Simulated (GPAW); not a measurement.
Consider KAgF3 (Cmmm).

```
Ag K F
1.0
     3.09300   -3.13500    0.00000
     3.09300    3.13500    0.00000
     0.00000    0.00000    4.15000
Ag K F
1 1 3
Cartesian
  3.0930 0.0000 0.0000
  0.0000 0.0000 2.0750
  3.0930 0.0000 2.0750
  1.5465 1.5675 0.0000
  1.5465 -1.5675 0.0000
```

Absorber: atom 3, with 2 Ag at 2.08 Å (linear, site symmetry mmm). Method: GPAW, LDA, excited-electron core hole (neutral cell), 20-atom cell with 7.4 Å between holes, 4×4×4 k points, dipole transitions, Gaussian full width 0.9 eV up to 4 eV, rising linearly to 3.5 eV at 25 eV.

Predict the near-edge structure at the F K edge.

Main maxima up to 24 eV above the zero (height): 0.2 eV (0.62), 6.4 eV (2.22) and 17.1 eV (1.53). A K edge sees empty p states on the absorber. The total-energy difference is 686.88 eV. One term is added: -9.89 eV, since the hole is spin-paired here and a spin-polarised one costs that much less in the free atom (computed apart). The photon energy is then 676.99 eV. The functional leaves an error in such absolute values: in the free atom LDA prices this hole 4.7 eV below PBE (computed apart), and PBE is itself good to a few eV.

The F K spectrum (energy from the lowest empty level; intensity scaled to a mean of 1 over the first 20 eV; polarised curves are means over the symmetry-equivalent atoms):

```
E (eV)  isotropic  ε ∥ x  ε ∥ y  ε ∥ z
 -2.00       0.00   0.00   0.00   0.00
 -1.25       0.00   0.00   0.00   0.00
 -0.50       0.14   0.00   0.00   0.41
  0.25       0.61   0.00   0.00   1.82
  1.00       0.12   0.00   0.00   0.35
  1.75       0.00   0.00   0.00   0.01
  2.50       0.03   0.02   0.02   0.06
  3.25       0.13   0.07   0.06   0.25
  4.00       0.58   0.25   0.25   1.24
  4.75       1.36   0.56   0.56   2.97
  5.50       1.85   1.39   1.41   2.73
  6.25       2.20   2.55   2.62   1.42
  7.00       2.05   2.44   2.45   1.25
  7.75       1.94   1.94   1.75   2.14
  8.50       1.58   1.24   1.11   2.39
  9.25       1.13   0.75   0.72   1.90
 10.00       0.96   0.79   0.78   1.31
 10.75       0.92   0.89   0.91   0.97
 11.50       0.95   0.81   0.83   1.21
 12.25       0.86   0.58   0.57   1.44
 13.00       0.67   0.37   0.37   1.26
 13.75       0.51   0.31   0.33   0.90
 14.50       0.51   0.43   0.50   0.61
 15.25       0.76   0.85   0.97   0.45
 16.00       1.18   1.51   1.66   0.38
 16.75       1.50   2.02   2.11   0.36
 17.50       1.48   2.03   2.00   0.41
 18.25       1.24   1.66   1.55   0.51
 19.00       0.97   1.23   1.11   0.58
 19.75       0.78   0.92   0.85   0.56
 20.50       0.66   0.76   0.72   0.51
 21.25       0.65   0.73   0.71   0.50
 22.00       0.74   0.82   0.80   0.60
 22.75       0.91   0.99   0.96   0.77
 23.50       1.10   1.19   1.15   0.96
 24.25       1.25   1.36   1.31   1.10
 25.00       1.35   1.45   1.41   1.18
 25.75       1.37   1.46   1.44   1.21
 26.50       1.36   1.43   1.45   1.21
 27.25       1.36   1.40   1.46   1.21
 28.00       1.40   1.41   1.50   1.30
 28.75       1.49   1.43   1.52   1.52
 29.50       1.59   1.40   1.49   1.88
 30.25       1.65   1.32   1.37   2.26
 31.00       1.65   1.20   1.22   2.53
 31.75       1.58   1.09   1.10   2.54
```

The primitive cell holds an odd number of electrons, so a spin-paired run has to come out metallic; that is right for a metal, but some such compounds are magnetic or distorted insulators. The crystal has 2 inequivalent F sites and not all are shown here, while a measurement adds them all. The mesh is coarse (0.26 Å⁻¹ between points), so small maxima may be mesh ripples. The structure is a published determination, not relaxed.

Measured cost of the runs behind these results (GPAW, LDA, KAgF3, cutoff 500 eV), all on 4 MPI ranks of Arm Neoverse N1, shared host:

| run | atoms | k-mesh | spectrum's k-mesh | empty bands | core hole | wall time |
| --- | --- | --- | --- | --- | --- | --- |
| SCF | 5 | 6×6×6 | – | – | – | 34 s |
| core-level spectrum | 20 | 3×3×3 | 4×4×4 | 194 | XCH | 19 min |

[Banner, clock and machine lines of the logs are left out without a mark of their own.]

[Logs are printed without paths, hosts, clocks, repeated set-up lines and the standing remarks that a program may print on its own settings, such as how far it seeks lower states.]

[Hosts, paths, dates, database ids (printed as entryN), source tags and the programs' standing remarks are cut or masked in the printed files.]

[Lists of maxima count a maximum above −3 eV only where it reaches 4 % of the highest in the window and stands out from its surroundings by 2 % of it (1.5 % where it reaches 55 %); shoulders and weaker maxima are passed over, and of the rest the first, up to two pre-edge ones and the few strongest are named.]
